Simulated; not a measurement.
**MgO (Fm-3m): Sr_Mg, q = −1**

Wanted: the geometry of Sr_Mg at charge −1 in MgO (Fm-3m), and the states that it brings. We take a cell of 54 host atoms with 1 Mg taken out and 1 Sr put in.

Program: an electronic-structure code. Level of theory: plane-wave PAW DFT, r2SCAN; relaxation and single points of a defect supercell at fixed charge in a uniform background. Results are calculated unless marked as measured.

## (1) Starting point

The cell holds 54 atoms: 26 Mg, 27 O and 1 Sr. Its edges and angles: a = 8.925 Å, b = 8.925 Å, c = 8.925 Å, α = 60.0°, β = 60.0°, γ = 60.0°. It derives from MgO (space group Fm-3m). Nearest the centre at fractional (0.667, 0.667, 0.333): Sr51 at 0.00 Å, O28 at 2.10 Å, O44 at 2.10 Å, O32 at 2.10 Å, O34 at 2.10 Å, O46 at 2.10 Å, O50 at 2.10 Å, Mg9 at 2.98 Å. The cell carries charge −1.

As a file:

```xyz
54
Lattice="0.0000 6.3112 6.3112 6.3112 0.0000 6.3112 6.3112 6.3112 0.0000" Properties=species:S:1:pos:R:3 pbc="T T T"
Mg    0.0000    0.0000    0.0000
O     2.1037    2.1037    2.1037
Mg    2.1037    2.1037    0.0000
O     4.2075    4.2075    2.1037
Mg    4.2075    4.2075    0.0000
O     6.3112    6.3112    2.1037
Mg    2.1037    0.0000    2.1037
O     4.2075    2.1037    4.2075
Mg    4.2075    2.1037    2.1037
O     6.3112    4.2075    4.2075
Mg    6.3112    4.2075    2.1037
O     8.4150    6.3112    4.2075
Mg    4.2075    0.0000    4.2075
O     6.3112    2.1037    6.3112
Mg    6.3112    2.1037    4.2075
O     8.4150    4.2075    6.3112
Mg    8.4150    4.2075    4.2075
O    10.5187    6.3112    6.3112
Mg    0.0000    2.1037    2.1037
O     2.1037    4.2075    4.2075
Mg    2.1037    4.2075    2.1037
O     4.2075    6.3112    4.2075
Mg    4.2075    6.3112    2.1037
O     6.3112    8.4150    4.2075
Mg    2.1037    2.1037    4.2075
O     4.2075    4.2075    6.3112
Mg    4.2075    4.2075    4.2075
O     6.3112    6.3112    6.3112
Mg    6.3112    6.3112    4.2075
O     8.4150    8.4150    6.3112
Mg    4.2075    2.1037    6.3112
O     6.3112    4.2075    8.4150
Mg    6.3112    4.2075    6.3112
O     8.4150    6.3112    8.4150
Mg    8.4150    6.3112    6.3112
O    10.5187    8.4150    8.4150
Mg    0.0000    4.2075    4.2075
O     2.1037    6.3112    6.3112
Mg    2.1037    6.3112    4.2075
O     4.2075    8.4150    6.3112
Mg    4.2075    8.4150    4.2075
O     6.3112   10.5187    6.3112
Mg    2.1037    4.2075    6.3112
O     4.2075    6.3112    8.4150
Mg    4.2075    6.3112    6.3112
O     6.3112    8.4150    8.4150
Mg    6.3112    8.4150    6.3112
O     8.4150   10.5187    8.4150
Mg    4.2075    4.2075    8.4150
O     6.3112    6.3112   10.5187
Sr    6.3112    6.3112    8.4150
O     8.4150    8.4150   10.5187
Mg    8.4150    8.4150    8.4150
O    10.5187   10.5187   10.5187
```

Screening for the image-charge correction: ε∞ = 3.24, ε0 = 10.37, from a response run on this crystal (DFPT, PBEsol) at that run's own cell.

The cell's shortest repeat is 8.9 Å.

Spin is on, and the cell's moment is fixed at 1 μB.

## (2) Geometry, r2SCAN

Random displacements of about 0.05 Å break the site symmetry at the start, so that the relaxation can reach a distorted minimum if there is one. Forces are taken at one point at (¼, ¼, ¼). The cell holds 1 electron more than the neutral one, with a uniform background that keeps it neutral on the whole. The electron count is odd, so at least one spin is unpaired; this run locks the moment at 1 μB.

Input file qm1_M1.relax/input.yaml:

```yaml
crystal:
  lattice:
    - [0.0, 2.10374764, 2.10374764]
    - [2.10374764, 0.0, 2.10374764]
    - [2.10374764, 2.10374764, 0.0]
  atoms:
    - { symbol: Mg, position: [0.0, 0.0, 0.0] }
    - { symbol: O, position: [0.5, 0.5, 0.5] }
  supercell: [3, 3, 3]
  defects: [{ substitution: { at: 50, symbol: Sr } }]
total_charge: -1
basis:
  ecutwfc: 500
  xc_grid: 2
hamiltonian:
  xc: r2scan
  pseudopotentials: { kind: paw, paw: { folder: soft_1 } }
kpoints:
  mp_grid: { grid: [1, 1, 1], shift: [0.25, 0.25, 0.25] }
magnetization:
  spin_polarized: true
  initial_magnetization: 1
  spin_locking: { lock_magnetization: hard }
scf:
  occupations: { method: fixed }
  max_iter: 60
output:
  forces: true
  charged_corrections: { epsilon: 3.24, static_epsilon: 10.37 }
relax:
  f_tol: 0.02
  max_steps: 80
  random_displacement: { amplitude: 0.05, seed: 2419 }
checkpoint:
  write: "../qm1_M1.relax.run"
  compress: false
  write_wavefunctions: true
  write_every: 100000
```

On the command line:

```bash
> dft run input.yaml --threads 4 --pin off --max-ram 7536MiB --backend cpu --events-out ev --progress --plain --runs-dir out
```

Numbers of over 12 decimals in the logs are rounded to 6 here.

The log of the run:

```text
[... repeated set-up lines and file paths are left out, and long positions are rounded to six places ...]
Warning: This run holds its total moment fixed (magnetization.spin_locking.lock_magnetization: hard) and mixes its density by anderson or broyden (scf.mixing.algorithm, typed or taken by auto). [...]
Engine: dft, aarch64-unknown-linux-gnu
Pseudopotentials: kind: paw
Pseudopotential: Mg, paw, valence charge 10, recommended cutoff 500 eV (meta_gga), soft_1/Mg.paw
Pseudopotential: O, paw, valence charge 6, recommended cutoff 500 eV (meta_gga), soft_1/O.paw
Pseudopotential: Sr, paw, valence charge 10, recommended cutoff 500 eV (meta_gga), soft_1/Sr.paw
Functional definition: r2SCAN
  parameter k0 = 0.174
  parameter k1 = 0.065
  parameter a1 = 4.9479
  exchange = r2scan_x(k0 = k0, k1 = k1, a1 = a1)
  correlation = r2scan_c
Crystal: 54 atoms, lattice volume = 502.776 Å³
Basis set: ecut = 500 eV, 12675 PW (Γ), exchange–correlation on 144×144×144 points (8 copies of the dense FFT grid, shifted against one another)
Bands: 271, of which v1, the nominal top of the filled ones, is band 217 counted from 1 (216 counted from 0)
Symmetry: 1 space group operations
k-points: 1
Non-local potential: Mg, projectors of the file, l = 0: 3, l = 1: 2, l = 2: 1
Non-local potential: O, projectors of the file, l = 0: 2, l = 1: 2, l = 2: 1
Non-local potential: Sr, projectors of the file, l = 0: 3, l = 1: 2, l = 2: 2
PAW form: soft (Blöchl's): semilocal exchange-correlation on the pseudo side does not see the compensation charge
PAW frozen core: Mg, regenerated for the run's functional (the file was generated under x = pbe(κ = 0.804, μ = 0.219515), c = pbe(β = 0.066725))
PAW frozen core: O, regenerated for the run's functional (the file was generated under x = pbe(κ = 0.804, μ = 0.219515), c = pbe(β = 0.066725))
PAW frozen core: Sr, regenerated for the run's functional (the file was generated under x = pbe(κ = 0.804, μ = 0.219515), c = pbe(β = 0.066725))
PAW one-centre angular grid: Mg, 302 points (default); XC on 224 Gauss nodes
PAW one-centre angular grid: O, 302 points (default); XC on 160 Gauss nodes
PAW one-centre angular grid: Sr, 302 points (default); XC on 160 Gauss nodes
Initial density: superposition of atomic densities (chi_scale 0.1, normalization cell, long waves kept (reshape's long-wave potential 0.07 eV rms))
Starting moments: Σ|m| = 1 μB on 54 of 54 sites
Initial wavefunctions: pseudopotential atomic-orbital guess
Functional: x = r2scan, c = r2scan; τ floored in thin density (d = 2e-4 eV/Å³)
SCF iter   1: F=—  HF=-69053.277794 eV  |F-HF|=—  |Δ(HF+E_count)|=         —  Δρ=3.94e-2 (↑3.58e-2 ↓3.94e-2)  dr2=2.17e1  dr2_τ=6.22e-1  dr2_m=2.04e-2  M=1.000 μB ∫|m|=1.001 μB  β_m=1.20  ethr=3.10e-3  ⟨swp⟩=6.0  Hψ=1796  notcnv=0  defer=100
preconditioner: auto → Resta (q_TF=auto, 2.661 Å⁻¹)  ε∞=3.1  [insulator: Δε(μ)=1.475 eV  Ē_g=16.872 eV  n_scr=168 (ndim 8)  ℏωp=24.4 eV  f_vac=0.000  ε∞_Penn≈3.1]
spin=Collinear: Resta preconditioning applied to the charge; magnetization (m = ρ↑ − ρ↓) channel mixes plain (no charge-response kernel on spin).
SCF iter   2: F=—  HF=-69057.994835 eV  |F-HF|=—  |Δ(HF+E_count)|=    4.72e0  Δρ=2.65e-2 (↑2.65e-2 ↓2.60e-2)  dr2=1.09e1  dr2_τ=8.04e-2  dr2_m=9.37e-4  M=1.000 μB ∫|m|=1.036 μB  β_m=1.20  ethr=3.10e-3  ⟨swp⟩=4.0  Hψ=978  notcnv=0  defer=100  κ⁻¹=1.0e0(r=1)
SCF iter   3: F=—  HF=-69060.773045 eV  |F-HF|=—  |Δ(HF+E_count)|=    2.78e0  Δρ=9.53e-3 (↑8.94e-3 ↓9.53e-3)  dr2=1.27e0  dr2_τ=2.16e-2  dr2_m=3.41e-3  M=1.000 μB ∫|m|=1.035 μB  β_m=1.20  ethr=2.53e-3  ⟨swp⟩=4.0  Hψ=1426  notcnv=0  defer=103  κ⁻¹=8.9e-2(r=2)
SCF iter   4: F=—  HF=-69061.583217 eV  |F-HF|=—  |Δ(HF+E_count)|=   8.10e-1  Δρ=4.54e-3 (↑4.41e-3 ↓4.54e-3)  dr2=2.11e-1  dr2_τ=4.51e-3  dr2_m=8.44e-4  M=1.000 μB ∫|m|=1.035 μB  β_m=1.20  ethr=2.94e-4  ⟨swp⟩=4.0  Hψ=678  notcnv=0  defer=105  κ⁻¹=1.1e-2(r=3)
SCF iter   5: F=—  HF=-69061.682598 eV  |F-HF|=—  |Δ(HF+E_count)|=   9.94e-2  Δρ=2.09e-3 (↑2.09e-3 ↓1.91e-3)  dr2=4.56e-2  dr2_τ=8.14e-4  dr2_m=6.88e-4  M=1.000 μB ∫|m|=1.029 μB  β_m=1.20  ethr=4.88e-5  ⟨swp⟩=3.0  Hψ=1030  notcnv=0  defer=105  κ⁻¹=2.3e-3(r=4)
SCF iter   6: F=—  HF=-69061.703955 eV  |F-HF|=—  |Δ(HF+E_count)|=   2.14e-2  Δρ=8.11e-4 (↑7.54e-4 ↓8.11e-4)  dr2=7.79e-3  dr2_τ=1.38e-4  dr2_m=2.43e-4  M=1.000 μB ∫|m|=1.028 μB  β_m=1.20  ethr=1.05e-5  ⟨swp⟩=2.0  Hψ=679  notcnv=0  defer=105  κ⁻¹=1.0e-3(r=5)
SCF iter   7: F=—  HF=-69061.709769 eV  |F-HF|=—  |Δ(HF+E_count)|=   5.81e-3  Δρ=2.87e-4 (↑2.76e-4 ↓2.87e-4)  dr2=6.14e-4  dr2_τ=2.08e-5  dr2_m=2.20e-6  M=1.000 μB ∫|m|=1.027 μB  β_m=1.20  ethr=1.80e-6  ⟨swp⟩=2.0  Hψ=771  notcnv=0  defer=105  κ⁻¹=4.0e-5(r=6)
SCF iter   8: F=—  HF=-69061.710372 eV  |F-HF|=—  |Δ(HF+E_count)|=   6.03e-4  Δρ=1.69e-4 (↑1.69e-4 ↓1.66e-4)  dr2=2.12e-4  dr2_τ=7.48e-6  dr2_m=2.44e-7  M=1.000 μB ∫|m|=1.027 μB  β_m=1.20  ethr=1.42e-7  ⟨swp⟩=2.0  Hψ=883  notcnv=0  defer=105  κ⁻¹=1.2e-5(r=7)
SCF iter   9: F=—  HF=-69061.710732 eV  |F-HF|=—  |Δ(HF+E_count)|=   3.60e-4  Δρ=5.50e-5 (↑5.41e-5 ↓5.50e-5)  dr2=2.68e-5  dr2_τ=4.66e-7  dr2_m=5.19e-8  M=1.000 μB ∫|m|=1.027 μB  β_m=1.20  ethr=4.90e-8  ⟨swp⟩=2.0  Hψ=883  notcnv=0  defer=105  κ⁻¹=6.7e-7(r=8)
SCF iter  10: F=-69061.710751 eV  HF=-69061.710749 eV  |F-HF|=1.95e-6  |Δ(HF+E_count)|=   1.72e-5  Δρ=2.62e-5 (↑2.61e-5 ↓2.62e-5)  dr2=6.74e-6  dr2_τ=1.29e-7  dr2_m=2.96e-8  M=1.000 μB ∫|m|=1.027 μB  ethr=2.31e-9  ⟨swp⟩=4.0  Hψ=1387  notcnv=0
SCF 1 converged in 10 iterations: F = -69061.710751 eV  dr2 = 6.74e-6
  greatest PAW one-centre occupation: 1.000 electrons in one spin orbital (limit 2), on the Mg atom at site 32 (counted from 0), in its partial waves of l = 0
relax step   1: F+E_penalty+E_count = -69061.71075080 eV  Δ(F+E_penalty+E_count) = +0.000e0 eV  max|allowed force component| = 5.242e0 eV/Å  Δτ_max = 0.0000 Å  (10 SCF iters, dr2 threshold 1.00e-5 eV, accepted)
[... the SCF cycles and remarks between the steps are left out from here to the last step ...]
relax step   2: F+E_penalty+E_count = -69064.74046572 eV  Δ(F+E_penalty+E_count) = -3.030e0 eV  max|allowed force component| = 9.739e-1 eV/Å  Δτ_max = 0.1865 Å  (8 SCF iters, dr2 threshold 1.00e-4 eV, accepted)
relax step   3: F+E_penalty+E_count = -69065.22840646 eV  Δ(F+E_penalty+E_count) = -4.879e-1 eV  max|allowed force component| = 2.864e-2 eV/Å  Δτ_max = 0.0575 Å  (7 SCF iters, dr2 threshold 5.93e-5 eV, accepted)
relax step   4: F+E_penalty+E_count = -69065.22840788 eV  Δ(F+E_penalty+E_count) = -1.417e-6 eV  max|allowed force component| = 2.883e-2 eV/Å  Δτ_max = 0.0000 Å  (5 SCF iters, accepted)
SCF iter   1: F=—  HF=-69065.228263 eV  |F-HF|=—  |Δ(HF+E_count)|=         —  Δρ=1.61e-4 (↑1.52e-4 ↓1.61e-4)  dr2=3.65e-4  dr2_τ=1.07e-3  dr2_m=6.61e-7  M=1.000 μB ∫|m|=1.025 μB  β_m=1.20  ethr=1.17e-6  ⟨swp⟩=5.0  Hψ=973  notcnv=0  defer=105
SCF iter   2: F=—  HF=-69065.228197 eV  |F-HF|=—  |Δ(HF+E_count)|=   6.65e-5  Δρ=1.12e-4 (↑1.12e-4 ↓1.12e-4)  dr2=1.93e-4  dr2_τ=3.29e-6  dr2_m=2.68e-8  M=1.000 μB ∫|m|=1.025 μB  β_m=1.20  ethr=8.43e-8  ⟨swp⟩=2.0  Hψ=806  notcnv=0  defer=105  κ⁻¹=1.0e0(r=1)
SCF iter   3: F=—  HF=-69065.228214 eV  |F-HF|=—  |Δ(HF+E_count)|=   1.78e-5  Δρ=5.36e-5 (↑5.32e-5 ↓5.36e-5)  dr2=4.22e-5  dr2_τ=8.38e-7  dr2_m=4.27e-8  M=1.000 μB ∫|m|=1.025 μB  β_m=1.20  ethr=4.46e-8  ⟨swp⟩=2.0  Hψ=574  notcnv=0  defer=100  κ⁻¹=5.2e-2(r=2)
SCF iter   4: F=—  HF=-69065.228813 eV  |F-HF|=—  |Δ(HF+E_count)|=   5.98e-4  Δρ=1.45e-5 (↑1.41e-5 ↓1.45e-5)  dr2=2.63e-6  dr2_τ=3.97e-8  dr2_m=9.71e-9  M=1.000 μB ∫|m|=1.025 μB  β_m=1.20  ethr=9.76e-9  ⟨swp⟩=2.0  Hψ=844  notcnv=0  defer=100  κ⁻¹=8.8e-4(r=3)
SCF iter   5: F=—  HF=-69065.228814 eV  |F-HF|=—  |Δ(HF+E_count)|=   9.84e-7  Δρ=8.10e-6 (↑8.10e-6 ↓7.23e-6)  dr2=7.15e-7  dr2_τ=1.16e-8  dr2_m=9.23e-9  M=1.000 μB ∫|m|=1.025 μB  β_m=1.20  ethr=6.08e-10  ⟨swp⟩=2.0  Hψ=632  notcnv=0  defer=100  κ⁻¹=2.8e-4(r=4)
SCF iter   6: F=—  HF=-69065.228814 eV  |F-HF|=—  |Δ(HF+E_count)|=   2.63e-7  Δρ=4.06e-6 (↑3.32e-6 ↓4.06e-6)  dr2=1.54e-7  dr2_τ=3.01e-9  dr2_m=3.50e-9  M=1.000 μB ∫|m|=1.025 μB  β_m=1.20  ethr=1.65e-10  ⟨swp⟩=2.0  Hψ=582  notcnv=0  defer=100  κ⁻¹=9.4e-5(r=5)
SCF iter   7: F=-69065.228814 eV  HF=-69065.228814 eV  |F-HF|=1.48e-8  |Δ(HF+E_count)|=   7.61e-8  Δρ=1.15e-6 (↑1.15e-6 ↓1.07e-6)  dr2=1.20e-8  dr2_τ=4.56e-10  dr2_m=2.42e-10  M=1.000 μB ∫|m|=1.025 μB  ethr=2.31e-11  ⟨swp⟩=4.0  Hψ=1418  notcnv=0
SCF 5 converged in 7 iterations: F = -69065.228814 eV  dr2 = 1.20e-8
relax step   5: F+E_penalty+E_count = -69065.22881415 eV  Δ(F+E_penalty+E_count) = -4.063e-4 eV  max|allowed force component| = 1.216e-2 eV/Å  Δτ_max = 0.0039 Å  (7 SCF iters, accepted)
NSCF: frozen V_eff on 1 k-points
the band table was solved once a step of the walk had ended and its energy, with any forces and stress, was formed, with the checks that follow a solve (2356 applications of the Hamiltonian). They found nothing against the state; [...]
iter 1 solved again at ethr=2.77e-12 eV; its pass at ethr=3.10e-3 eV (dr2=1.20e-8 eV) is discarded
SCF iter   1: F=—  HF=-69065.228814 eV  |F-HF|=—  |Δ(HF+E_count)|=         —  Δρ=1.15e-6 (↑1.15e-6 ↓1.07e-6)  dr2=1.20e-8  dr2_τ=4.55e-10  dr2_m=2.42e-10  M=1.000 μB ∫|m|=1.025 μB  β_m=1.20  ethr=2.77e-12  ⟨swp⟩=2.0  Hψ=1567  notcnv=0
SCF iter   2: F=-69065.228814 eV  HF=-69065.228814 eV  |F-HF|=8.13e-9  |Δ(HF+E_count)|=   7.89e-9  Δρ=8.20e-7 (↑8.06e-7 ↓8.20e-7)  dr2=7.10e-9  dr2_τ=2.06e-10  dr2_m=1.16e-11  M=1.000 μB ∫|m|=1.025 μB  ethr=2.77e-12  ⟨swp⟩=2.0  Hψ=983  notcnv=0
SCF 6 converged in 2 iterations: F = -69065.228814 eV  dr2 = 7.10e-9
NSCF: frozen V_eff on 1 k-points
the band table was solved once a step of the walk had ended and its energy, with any forces and stress, was formed, with the checks that follow a solve (1610 applications of the Hamiltonian). They found nothing against the state; [...]
SCF converged after 2 iterations
Stability not checked: this state was not tested for a lower state beside it, because the mixer in use, unlike msr1, does not test its closes by its own steps (another_mixer; see scf.mixing.algorithm and scf.lower_state_search)
Magnetization: 1.0000 μB (217.0000 up, 216.0000 down)
Absolute magnetization: 1.0255 μB (∫|ρ↑−ρ↓|, with the PAW one-centre terms)
Spin contamination: 0.0001 ħ² per cell (⟨S²⟩ above its minimum at these occupations)
Per-site moments (μB) at R_I (Å): [(0.00348637, 0.807991), (0.00964704, 0.855241), (0.00638379, 0.866171), [... 51 left out ...]
Free energy (F): -69065.228814 eV
Harris-Foulkes:  -69065.228814 eV  (|F-HF|=8.13e-9)
Internal energy: -69065.228814 eV  (E = F + TS)
E sigma→0 (E₀):  -69065.228814 eV
Fermi energy:    14.163697 (↑ 14.163697, ↓ 8.083579) eV
--- Per-component energies (eV) ---
  E_band       = -8025.033764
  E_kinetic    = 6813.361420
  E_local      = -44775.535113  (includes V_loc(G=0)·N_el)
  E_nonlocal   = 6705.941883
  E_hartree    = 14872.997086
  E_xc         = -2824.304675
  E_vxc        = -4000.719327  (∫ρ·V_xc dr)
  E_paw        = -15076.303452  (= ΣΔE_a)
  E_vpaw       = -2766.663526  (= ΣTr[D̂ρ^β])
  E_aug_tail   = 0.007263  (compensation charges beyond the density's cutoff)
  E_vtau       = 252.579798  (kinetic-family band-sum trace: ∫τ·v_τ [+ j·A + Jᵃ·Aᵃ] dr)
  E_ewald      = -34779.703369
  E_core_change = -1.689856  (= ΣΔE_core)
  E_smearing   = -0.000000  (= −TS)
  E_closure    = -0.000000  (closes the sum)
  E_deformation_potential = -18.928546  (in the stress; not in F)
  Σ components = -69065.228814   (vs F -69065.228814, Δ=0.00e0)
--- Forces (eV/Å), atoms counted from 1 ---
  atom   1  Mg    -0.00210220    -0.00158288    -0.00250504
  atom   2  O     -0.00131452    -0.00112366     0.00090827
  [... 25 atoms left out ...]
  atom  28  O     -0.00879686    -0.00784569     0.00577357
  [... 3 atoms left out ...]
  atom  32  O     -0.01024467     0.00753733    -0.00868538
  [... 1 atom left out ...]
  atom  34  O     -0.00744192     0.01114105     0.00720182
  atom  35  Mg    -0.00068103     0.00023495     0.00093133
  [... 8 atoms left out ...]
  atom  44  O      0.00713356    -0.01214648    -0.00645177
  [... 1 atom left out ...]
  atom  46  O      0.01047366    -0.00701686     0.00893777
  atom  47  Mg     0.00064329    -0.00094038     0.00123887
  [... 2 atoms left out ...]
  atom  50  O      0.00920686     0.00748468    -0.00762961
  atom  51  Sr     0.00026423    -0.00021666    -0.00017985
  [... 1 atom left out ...]
  atom  53  Mg    -0.00222395    -0.00248311     0.00089050
  [... 1 atom left out ...]
  max |Σ_I F_I| component: 1.80e-2 eV/Å
--- Charged-cell corrections in eV (Makov–Payne, q = -1.000 e, ε = 10.370) ---
  F (periodic)     = -69065.228814  (uncorrected; the corrections below are reported, never added to it)
  E_corr1          = +0.252188  (monopole, q²α_M/2εL)
  F Makov-Payne    = -69064.976626  (F + E_corr1; no measured alignment; for a localised charge, not one spread in a band: unchecked)
  no potential alignment in this run, which stands beside a crystal: run the host's input off dft write-host-input, and read the two finished runs by dft place-levels (neither reads a slab, a wire or a sheet, whose cell leaves a vacuum)
--- Band table (eV) ---
  k-point 0 ↑: bands = ["-66.9553", "-66.9535", "-66.9530", "-66.9528", [... 263 left out ...] "21.6776", "21.7515", "21.8189", "21.8190"]
  k-point 0 ↓: bands = ["-66.9502", "-66.9484", "-66.9480", "-66.9478", [... 263 left out ...] "21.7562", "21.8263", "21.8848", "21.8849"]
--- Relaxed structure (5 steps of the walk, 5 accepted, 0 SCFs on fresh bases) ---
  F+E_penalty+E_count = -69065.22881415 eV   max|allowed force component| = 1.216e-2 eV/Å
  atoms:
    - { symbol: Mg, position: [0.001661, 0.001934, -0.001629] }
    - { symbol: O, position: [0.166013, 0.166266, 0.167131] }
    [... 25 atoms left out ...]
    - { symbol: O, position: [0.485623, 0.485905, 0.514770] }
    [... 3 atoms left out ...]
    - { symbol: O, position: [0.485600, 0.847133, 0.153573] }
    [... 1 atom left out ...]
    - { symbol: O, position: [0.485228, 0.846782, 0.514361] }
    - { symbol: Mg, position: [0.327643, 0.666318, 0.672370] }
    [... 8 atoms left out ...]
    - { symbol: O, position: [0.846875, 0.485811, 0.153614] }
    [... 1 atom left out ...]
    - { symbol: O, position: [0.846496, 0.485473, 0.514393] }
    - { symbol: Mg, position: [0.666058, 0.327895, 0.672383] }
    [... 2 atoms left out ...]
    - { symbol: O, position: [0.846506, 0.846728, 0.153169] }
    - { symbol: Sr, position: [0.666069, 0.666313, 0.333969] }
    [... 1 atom left out ...]
    - { symbol: Mg, position: [0.665962, 0.666213, 0.672453] }
    [... 1 atom left out ...]
```

Elapsed: 2 min, on 4 threads of Arm Neoverse V2, shared host; peak memory 2.4 GiB.

Step by step:

| step | energy less that of the first step (eV) | largest force component (eV/Å) |
| --- | --- | --- |
| 1 | 0.0000 | 5.2422 |
| 2 | -3.0297 | 0.9739 |
| 3 | -3.5177 | 0.0286 |
| 4 | -3.5177 | 0.0288 |
| 5 | -3.5181 | 0.0122 |

The atoms that moved most (Å, from the sites as typed, ahead of the random displacement, the mean shift of all atoms taken out):

| atom | dx | dy | dz | length |
| --- | --- | --- | --- | --- |
| O50 | -0.002 | -0.002 | 0.174 | 0.174 |
| O44 | -0.174 | 0.003 | 0.002 | 0.174 |
| O46 | -0.003 | 0.174 | -0.002 | 0.174 |
| O32 | 0.003 | -0.174 | 0.002 | 0.174 |
| O34 | 0.174 | -0.003 | -0.002 | 0.174 |
| O28 | 0.002 | 0.002 | -0.173 | 0.174 |
| Mg9 | -0.032 | 0.032 | 0.000 | 0.045 |
| Mg13 | -0.032 | 0.000 | 0.032 | 0.045 |

The largest force component ends at 0.0122 eV/Å, within the tolerance of 0.02 eV/Å. The energy fell by 3.52 eV, counted from the randomly displaced start.

Neighbours of Sr51 at the end:

| atom | distance (Å) |
| --- | --- |
| O46 | 2.277 |
| O50 | 2.277 |
| O28 | 2.277 |
| O44 | 2.277 |
| O34 | 2.277 |
| O32 | 2.278 |
| Mg49 | 3.020 |
| Mg39 | 3.020 |
| Mg15 | 3.020 |
| Mg53 | 3.020 |
| Mg45 | 3.020 |
| Mg13 | 3.020 |
| Mg33 | 3.020 |
| Mg37 | 3.020 |
| Mg9 | 3.020 |
| Mg35 | 3.020 |

(Part 1 of 2 ends here.)

[Logs are printed without paths, hosts, clocks, repeated set-up lines and the standing remarks that a program may print on its own settings, such as how far it seeks lower states.]

[Hosts, paths, dates, database ids (printed as entryN), source tags and the programs' standing remarks are cut or masked in the printed files.]

[A defect's name tells the site on which it was built; relaxed atoms can leave that site.]

[For some hosts the program warned that the k-mesh of the response run may be too coarse for force constants and the static dielectric constant; such warnings are not shown here.]
